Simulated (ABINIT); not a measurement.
# Beyond one shot: NaH (Fm-3m), part 3 of 3

How far does self-consistency move the gap of NaH (Fm-3m)?

ABINIT 10.8.3; PBE and many-body steps on it, plane waves. Known limits of the many-body steps: not at the basis limit; coarse k mesh.

So far. Step 11 (QSGW, cycle 3): Against the cycle before, the gap moves by +0.321 eV.

### Step 14. QSGW, cycle 4

This step: QSGW on PBE, plane waves, norm-conserving pseudopotentials.

run.abi

```
acell 3*1.0 Angstrom
rprim 
  -0.000000000000 2.386421665200 2.386421665200
  2.386421665200 -0.000000000000 2.386421665200
  2.386421665200 2.386421665200 -0.000000000000
ntypat 2
znucl 11 1
natom 2
typat 1 2
xred 
  0.000000000000 0.000000000000 0.000000000000
  0.500000000000 0.500000000000 0.500000000000
pp_dirpath "pseudos"
pseudos "Na.upf, H.upf"
ecut 38
ngkpt 4 4 4
nshiftk 1
shiftk 0 0 0
kptopt 1
chksymbreak 0
istwfk *1
occopt 1
irdwfk 1
optdriver 4
nband 25
gwcalctyp 28
ecutsigx 38
symsigma 0
nkptgw 8
kptgw 
  0.0000000000 0.0000000000 0.0000000000
  0.2500000000 0.0000000000 0.0000000000
  0.5000000000 0.0000000000 0.0000000000
  0.2500000000 0.2500000000 0.0000000000
  0.5000000000 0.2500000000 0.0000000000
  -0.2500000000 0.2500000000 0.0000000000
  0.5000000000 0.5000000000 0.0000000000
  -0.2500000000 0.5000000000 0.2500000000
bdgw 
  1 12
  1 12
  1 12
  1 12
  1 12
  1 12
  1 12
  1 12
ecuteps 4
irdscr 1
ppmodel 1
irdqps 1
rhoqpmix 0.3
indata_prefix "in"
outdata_prefix "out"
tmpdata_prefix "tmp"
```

On the command line:

```
$ OMP_NUM_THREADS=1 mpirun -n 4 abinit run.abi > log
```

Numbers of over 12 decimals in the logs are rounded to 6 here.

The log of the run:

```text
.Version 10.8.3 of ABINIT. v10.8.2 released Aug 2026.

 Symmetries : space group Fm -3 m (#225); Bravais cF (face-center cubic)
[... echo of the input left out ...]
== DATASET  1 ==================================================================
-   mpi_nproc: 4, omp_nthreads: 1 (-1 if OMP is not activated)

--- !DatasetInfo
iteration_state: {dtset: 1, }
dimensions: {natom: 2, nkpt: 8, mband: 25, nsppol: 1, nspinor: 1, nspden: 1, mpw: 2085, }
cutoff_energies: {ecut:  38.0, pawecutdg:  -1.0, }
[...]
.  kptgw no:  3; Maximum DeltaE = (  -1.770   1.261) for band index:  1
[...]
.  kptgw no:  7; Maximum DeltaE = (   1.305   2.525) for band index:  1
.  kptgw no:  8; Maximum DeltaE = (   0.431   1.543) for band index:  1

== END DATASET(S) ==============================================================
================================================================================

 -outvars: echo values of variables after computation  --------
           etotal      0.0000000000E+00
            nband          25
             nkpt           8
          spgroup         225
 [... the other variables as echoed above ...]

 Calculation completed.
```

It took 19 s on 4 MPI ranks of Intel Xeon Platinum 8488C (Sapphire Rapids), shared host; peak memory 0.73 GiB.

This step gave:

| Property | Result |
| --- | --- |
| quasiparticle gap on the mesh | 7.522 eV |
| gap of the density functional on the mesh | 3.829 eV |
| k of the valence top | -0.25, 0.5, 0.25 |
| k of the conduction bottom | 0.5, 0, 0 |
| least direct quasiparticle gap on the computed points | 8.561 eV |

Against the cycle before, the gap moves by +0.094 eV.

### Step 15. Screening, 4×4×4 mesh, 25 bands, screening to 108.8 eV

This step: RPA screening on PBE, plane waves, norm-conserving pseudopotentials.

run.abi

```
acell 3*1.0 Angstrom
rprim 
  -0.000000000000 2.386421665200 2.386421665200
  2.386421665200 -0.000000000000 2.386421665200
  2.386421665200 2.386421665200 -0.000000000000
ntypat 2
znucl 11 1
natom 2
typat 1 2
xred 
  0.000000000000 0.000000000000 0.000000000000
  0.500000000000 0.500000000000 0.500000000000
pp_dirpath "pseudos"
pseudos "Na.upf, H.upf"
ecut 38
ngkpt 4 4 4
nshiftk 1
shiftk 0 0 0
kptopt 1
chksymbreak 0
istwfk *1
occopt 1
irdwfk 1
optdriver 3
nband 25
ecuteps 4
inclvkb 2
awtr 1
symchi 1
gwcalctyp 28
mbpt_sciss 4.236 eV
nqptdm 1
qptdm 
  0 0 0
indata_prefix "in"
outdata_prefix "out"
tmpdata_prefix "tmp"
```

The log of the run:

```text
.Version 10.8.3 of ABINIT. v10.8.2 released Aug 2026.

 Symmetries : space group Fm -3 m (#225); Bravais cF (face-center cubic)
[... echo of the input left out ...]
== DATASET  1 ==================================================================
-   mpi_nproc: 4, omp_nthreads: 1 (-1 if OMP is not activated)

--- !DatasetInfo
iteration_state: {dtset: 1, }
dimensions: {natom: 2, nkpt: 8, mband: 25, nsppol: 1, nspinor: 1, nspden: 1, mpw: 2085, }
cutoff_energies: {ecut:  38.0, pawecutdg:  -1.0, }
[...]
[... chi0 elements left out ...]
 For q-point:  0.000010 0.000020 0.000030
  dielectric constant =   2.1704
  dielectric constant without local fields =   2.3047

  Average fulfillment of the sum rule on Im[epsilon] for q-point    1 :     33.28  [%]
[... wings left out ...]
== END DATASET(S) ==============================================================
================================================================================

 -outvars: echo values of variables after computation  --------
           etotal      0.0000000000E+00
            nband          25
             nkpt           8
          spgroup         225
 [... the other variables as echoed above ...]

 Calculation completed.
```

Elapsed: 2 s, on 4 MPI ranks; peak memory 0.1 GiB; 7 s of CPU time.

This step gave:

- ε∞ with local fields, on this mesh, along the program's q direction: 2.170
- the same without local fields: 2.305
- plasma frequency: 22.52 eV
- plane waves in the screening matrix: 65

This screening uses the functional's bands under a rigid shift, the mean opening of the cycle before.

### Step 16. Screening, 4×4×4 mesh, 25 bands, screening to 108.8 eV

This step: RPA screening on PBE from quasiparticle energies and orbitals, plane waves, norm-conserving pseudopotentials.

run.abi: that of step 15 with these lines changed.

```diff
@@ -29,7 +29,13 @@
 symchi 1
+irdqps 1
 gwcalctyp 28
-mbpt_sciss 4.236 eV
-nqptdm 1
+nqptdm 7
 qptdm 
-  0 0 0
+  0.2500000000 0.0000000000 0.0000000000
+  0.5000000000 0.0000000000 0.0000000000
+  0.2500000000 0.2500000000 0.0000000000
+  0.5000000000 0.2500000000 0.0000000000
+  -0.2500000000 0.2500000000 0.0000000000
+  0.5000000000 0.5000000000 0.0000000000
+  -0.2500000000 0.5000000000 0.2500000000
 indata_prefix "in"
```

mrgscr.stdin

```
2
merged
q0_SCR
out_SCR
1
```

On the command line:

```
$ OMP_NUM_THREADS=1 mpirun -n 4 abinit run.abi > log; mrgscr < mrgscr.stdin
```

The log of the run:

```text
.Version 10.8.3 of ABINIT. v10.8.2 released Aug 2026.

 Symmetries : space group Fm -3 m (#225); Bravais cF (face-center cubic)
[... echo of the input left out ...]
== DATASET  1 ==================================================================
-   mpi_nproc: 4, omp_nthreads: 1 (-1 if OMP is not activated)

--- !DatasetInfo
iteration_state: {dtset: 1, }
dimensions: {natom: 2, nkpt: 8, mband: 25, nsppol: 1, nspinor: 1, nspden: 1, mpw: 2085, }
cutoff_energies: {ecut:  38.0, pawecutdg:  -1.0, }
[...]
q-point number  1        q = ( 0.250000, 0.000000, 0.000000) [r.l.u.]
--------------------------------------------------------------------------------
[... chi0 elements left out ...]
  Average fulfillment of the sum rule on Im[epsilon] for q-point    2 :     52.76  [%]

--------------------------------------------------------------------------------
  q-point number  2        q = ( 0.500000, 0.000000, 0.000000) [r.l.u.]
--------------------------------------------------------------------------------
[... chi0 elements left out ...]
  Average fulfillment of the sum rule on Im[epsilon] for q-point    3 :     45.72  [%]

 [... 5 further q-points ...]
```

Elapsed: 2.9 s, on 4 MPI ranks; peak memory 0.1 GiB; 11 s of CPU time.

Numbers from this step:

* plasma frequency: 22.52 eV
* plane waves in the screening matrix: 65

This screening reads the quasiparticle levels of the cycle before.

### Step 17. QSGW, cycle 5

This step: QSGW on PBE, plane waves, norm-conserving pseudopotentials.

run.abi: that of step 16 with these lines changed.

```diff
@@ -23,12 +23,10 @@
 irdwfk 1
-optdriver 3
+optdriver 4
 nband 25
-ecuteps 4
-inclvkb 2
-awtr 1
-symchi 1
-irdqps 1
 gwcalctyp 28
-nqptdm 7
-qptdm 
+ecutsigx 38
+symsigma 0
+nkptgw 8
+kptgw 
+  0.0000000000 0.0000000000 0.0000000000
   0.2500000000 0.0000000000 0.0000000000
@@ -40,2 +38,16 @@
   -0.2500000000 0.5000000000 0.2500000000
+bdgw 
+  1 12
+  1 12
+  1 12
+  1 12
+  1 12
+  1 12
+  1 12
+  1 12
+ecuteps 4
+irdscr 1
+ppmodel 1
+irdqps 1
+rhoqpmix 0.3
 indata_prefix "in"
```

On the command line:

```
$ OMP_NUM_THREADS=1 mpirun -n 4 abinit run.abi > log
```

The log of the run:

```text
.Version 10.8.3 of ABINIT. v10.8.2 released Aug 2026.

 Symmetries : space group Fm -3 m (#225); Bravais cF (face-center cubic)
[... echo of the input left out ...]
== DATASET  1 ==================================================================
-   mpi_nproc: 4, omp_nthreads: 1 (-1 if OMP is not activated)

--- !DatasetInfo
iteration_state: {dtset: 1, }
dimensions: {natom: 2, nkpt: 8, mband: 25, nsppol: 1, nspinor: 1, nspden: 1, mpw: 2085, }
cutoff_energies: {ecut:  38.0, pawecutdg:  -1.0, }
[...]
.  kptgw no:  3; Maximum DeltaE = (   1.871   2.068) for band index:  1
[...]
.  kptgw no:  7; Maximum DeltaE = (  -0.858   0.840) for band index:  1
.  kptgw no:  8; Maximum DeltaE = (  -1.055   0.838) for band index:  1

== END DATASET(S) ==============================================================
================================================================================

 -outvars: echo values of variables after computation  --------
           etotal      0.0000000000E+00
            nband          25
             nkpt           8
          spgroup         225
 [... the other variables as echoed above ...]

 Calculation completed.
```

The job ended after 20 s (4 MPI ranks; peak memory 0.73 GiB; 78 s of CPU time).

Numbers from this step:

| Property | Result |
| --- | --- |
| quasiparticle gap on the mesh | 7.544 eV |
| gap of the density functional on the mesh | 3.829 eV |
| k of the valence top | -0.25, 0.5, 0.25 |
| k of the conduction bottom | 0.5, 0, 0 |
| least direct quasiparticle gap on the computed points | 8.583 eV |

Against the cycle before, the gap moves by +0.022 eV.

### Step 18. Screening, 4×4×4 mesh, 25 bands, screening to 108.8 eV

This step: RPA screening on PBE, plane waves, norm-conserving pseudopotentials.

run.abi

```
acell 3*1.0 Angstrom
rprim 
  -0.000000000000 2.386421665200 2.386421665200
  2.386421665200 -0.000000000000 2.386421665200
  2.386421665200 2.386421665200 -0.000000000000
ntypat 2
znucl 11 1
natom 2
typat 1 2
xred 
  0.000000000000 0.000000000000 0.000000000000
  0.500000000000 0.500000000000 0.500000000000
pp_dirpath "pseudos"
pseudos "Na.upf, H.upf"
ecut 38
ngkpt 4 4 4
nshiftk 1
shiftk 0 0 0
kptopt 1
chksymbreak 0
istwfk *1
occopt 1
irdwfk 1
optdriver 3
nband 25
ecuteps 4
inclvkb 2
awtr 1
symchi 1
gwcalctyp 28
mbpt_sciss 4.264 eV
nqptdm 1
qptdm 
  0 0 0
indata_prefix "in"
outdata_prefix "out"
tmpdata_prefix "tmp"
```

The log of the run:

```text
.Version 10.8.3 of ABINIT. v10.8.2 released Aug 2026.

 Symmetries : space group Fm -3 m (#225); Bravais cF (face-center cubic)
[... echo of the input left out ...]
== DATASET  1 ==================================================================
-   mpi_nproc: 4, omp_nthreads: 1 (-1 if OMP is not activated)

--- !DatasetInfo
iteration_state: {dtset: 1, }
dimensions: {natom: 2, nkpt: 8, mband: 25, nsppol: 1, nspinor: 1, nspden: 1, mpw: 2085, }
cutoff_energies: {ecut:  38.0, pawecutdg:  -1.0, }
[...]
[... chi0 elements left out ...]
 For q-point:  0.000010 0.000020 0.000030
  dielectric constant =   2.1676
  dielectric constant without local fields =   2.3013

  Average fulfillment of the sum rule on Im[epsilon] for q-point    1 :     33.30  [%]
[... wings left out ...]
== END DATASET(S) ==============================================================
================================================================================

 -outvars: echo values of variables after computation  --------
           etotal      0.0000000000E+00
            nband          25
             nkpt           8
          spgroup         225
 [... the other variables as echoed above ...]

 Calculation completed.
```

It took 2.3 s on 4 MPI ranks; peak memory 0.1 GiB.

Numbers from this step:

| Item | Value |
| --- | --- |
| ε∞ with local fields, on this mesh, along the program's q direction | 2.168 |
| the same without local fields | 2.301 |
| plasma frequency | 22.52 eV |
| plane waves in the screening matrix | 65 |

This screening uses the functional's bands under a rigid shift, the mean opening of the cycle before.

### Step 19. Screening, 4×4×4 mesh, 25 bands, screening to 108.8 eV

This step: RPA screening on PBE from quasiparticle energies and orbitals, plane waves, norm-conserving pseudopotentials.

run.abi: that of step 18 with these lines changed.

```diff
@@ -29,7 +29,13 @@
 symchi 1
+irdqps 1
 gwcalctyp 28
-mbpt_sciss 4.264 eV
-nqptdm 1
+nqptdm 7
 qptdm 
-  0 0 0
+  0.2500000000 0.0000000000 0.0000000000
+  0.5000000000 0.0000000000 0.0000000000
+  0.2500000000 0.2500000000 0.0000000000
+  0.5000000000 0.2500000000 0.0000000000
+  -0.2500000000 0.2500000000 0.0000000000
+  0.5000000000 0.5000000000 0.0000000000
+  -0.2500000000 0.5000000000 0.2500000000
 indata_prefix "in"
```

mrgscr.stdin is that of step 16.

On the command line:

```
$ OMP_NUM_THREADS=1 mpirun -n 4 abinit run.abi > log; mrgscr < mrgscr.stdin
```

The log of the run:

```text
.Version 10.8.3 of ABINIT. v10.8.2 released Aug 2026.

 Symmetries : space group Fm -3 m (#225); Bravais cF (face-center cubic)
[... echo of the input left out ...]
== DATASET  1 ==================================================================
-   mpi_nproc: 4, omp_nthreads: 1 (-1 if OMP is not activated)

--- !DatasetInfo
iteration_state: {dtset: 1, }
dimensions: {natom: 2, nkpt: 8, mband: 25, nsppol: 1, nspinor: 1, nspden: 1, mpw: 2085, }
cutoff_energies: {ecut:  38.0, pawecutdg:  -1.0, }
[...]
q-point number  1        q = ( 0.250000, 0.000000, 0.000000) [r.l.u.]
--------------------------------------------------------------------------------
[... chi0 elements left out ...]
  Average fulfillment of the sum rule on Im[epsilon] for q-point    2 :     52.79  [%]

--------------------------------------------------------------------------------
  q-point number  2        q = ( 0.500000, 0.000000, 0.000000) [r.l.u.]
--------------------------------------------------------------------------------
[... chi0 elements left out ...]
  Average fulfillment of the sum rule on Im[epsilon] for q-point    3 :     45.73  [%]

 [... 5 further q-points ...]
```

Run time: 3.1 s. Hardware: 4 MPI ranks; peak memory 0.37 GiB; 12 s of CPU time.

Numbers from this step:

```yaml
plasma_frequency: 22.52 eV
plane_waves_in_the_screening_matrix: 65
```

This screening reads the quasiparticle levels of the cycle before.

### Step 20. QSGW, cycle 6

This step: QSGW on PBE, plane waves, norm-conserving pseudopotentials.

run.abi: that of step 19 with these lines changed.

```diff
@@ -23,12 +23,10 @@
 irdwfk 1
-optdriver 3
+optdriver 4
 nband 25
-ecuteps 4
-inclvkb 2
-awtr 1
-symchi 1
-irdqps 1
 gwcalctyp 28
-nqptdm 7
-qptdm 
+ecutsigx 38
+symsigma 0
+nkptgw 8
+kptgw 
+  0.0000000000 0.0000000000 0.0000000000
   0.2500000000 0.0000000000 0.0000000000
@@ -40,2 +38,16 @@
   -0.2500000000 0.5000000000 0.2500000000
+bdgw 
+  1 12
+  1 12
+  1 12
+  1 12
+  1 12
+  1 12
+  1 12
+  1 12
+ecuteps 4
+irdscr 1
+ppmodel 1
+irdqps 1
+rhoqpmix 0.3
 indata_prefix "in"
```

On the command line:

```
$ OMP_NUM_THREADS=1 mpirun -n 4 abinit run.abi > log
```

The log of the run:

```text
.Version 10.8.3 of ABINIT. v10.8.2 released Aug 2026.

 Symmetries : space group Fm -3 m (#225); Bravais cF (face-center cubic)
[... echo of the input left out ...]
== DATASET  1 ==================================================================
-   mpi_nproc: 4, omp_nthreads: 1 (-1 if OMP is not activated)

--- !DatasetInfo
iteration_state: {dtset: 1, }
dimensions: {natom: 2, nkpt: 8, mband: 25, nsppol: 1, nspinor: 1, nspden: 1, mpw: 2085, }
cutoff_energies: {ecut:  38.0, pawecutdg:  -1.0, }
[...]
.  kptgw no:  3; Maximum DeltaE = (  -1.764   1.050) for band index:  1
[...]
.  kptgw no:  7; Maximum DeltaE = (   1.176   1.300) for band index:  1
.  kptgw no:  8; Maximum DeltaE = (   1.769   1.852) for band index:  1

== END DATASET(S) ==============================================================
================================================================================

 -outvars: echo values of variables after computation  --------
           etotal      0.0000000000E+00
            nband          25
             nkpt           8
          spgroup         225
 [... the other variables as echoed above ...]

 Calculation completed.
```

Elapsed: 23 s, on 4 MPI ranks; peak memory 0.73 GiB; 91 s of CPU time.

Numbers from this step:

| Item | Value |
| --- | --- |
| quasiparticle gap on the mesh | 7.530 eV |
| gap of the density functional on the mesh | 3.829 eV |
| k of the valence top | -0.25, 0.5, 0.25 |
| k of the conduction bottom | 0.5, 0, 0 |
| least direct quasiparticle gap on the computed points | 8.568 eV |

Against the cycle before, the gap moves by −0.014 eV.

### Step 21. Side by side

Times are wall times on 4 MPI ranks of Intel Xeon Platinum 8488C (Sapphire Rapids), shared host, good to a factor of about two. A run's time includes the screening step that it read.

```
          run   mesh  bands  screening cutoff (eV)  DFT gap (eV)  gap on the mesh (eV)  direct (eV)  ε∞ used   time
         G0W0  4×4×4     25                  108.8         3.829                 5.957        6.949     2.87  5.8 s
QSGW, cycle 1  4×4×4     25                  108.8         3.829                 6.301        7.334     2.87   21 s
QSGW, cycle 2  4×4×4     25                  108.8         3.829                 7.107        8.158     2.29   23 s
QSGW, cycle 3  4×4×4     25                  108.8         3.829                 7.428        8.465     2.21   23 s
QSGW, cycle 4  4×4×4     25                  108.8         3.829                 7.522        8.561     2.18   24 s
QSGW, cycle 5  4×4×4     25                  108.8         3.829                 7.544        8.583     2.17   25 s
QSGW, cycle 6  4×4×4     25                  108.8         3.829                 7.530        8.568     2.17   28 s
```

### Step 22. What came out

```json
{"G0W0": "5.957 eV", "QSGW, cycle 1": "6.301 eV", "QSGW, cycle 2": "7.107 eV", "QSGW, cycle 3": "7.428 eV", "QSGW, cycle 4": "7.522 eV", "QSGW, cycle 5": "7.544 eV", "QSGW, cycle 6": "7.530 eV", "known limits": "not at the basis limit; coarse k mesh"}
```

In words: Only the bands that the input lists are updated; the others, empty or deep, keep the functional's energies or take a rigid shift. QSGW ends at 7.53 eV, +1.57 eV from G0W0, after 6 cycles that took 2.4 min beside the first screening; the last moved the gap by 0.014 eV. Bands and cutoff are finite, so the gap is not at the basis limit. The miss can reach some tenths of an eV and take either sign; the mesh is an error of its own. The 4×4×4 mesh is coarse for this cell, which bears on the long-range parts of exchange and screening. In the updated screening the q = 0 part is built from Kohn-Sham bands under a rigid shift, the other q from the quasiparticle levels.

[Paths, hosts, dates, memory and timing lines, banners, echoed tables and standing remarks are left out of the program output.]

[Logs are printed without paths, hosts, clocks, repeated set-up lines and the standing remarks that a program may print on its own settings, such as how far it seeks lower states.]

[Runs of the session that timed out or met a known fault of the program may be left out.]

[Hosts, paths, dates, database ids (printed as entryN), source tags and the programs' standing remarks are cut or masked in the printed files.]

[G0W0 gaps are taken among the corrected bands and points alone; a level outside them can change the order at an edge.]

[Where the unnamed code stands beside ABINIT at settings called matched, ABINIT's density can come from a denser mesh and the files from another edition; pairs whose starting gaps differed by over 0.03 eV were left out, so agreement reads better than it is.]
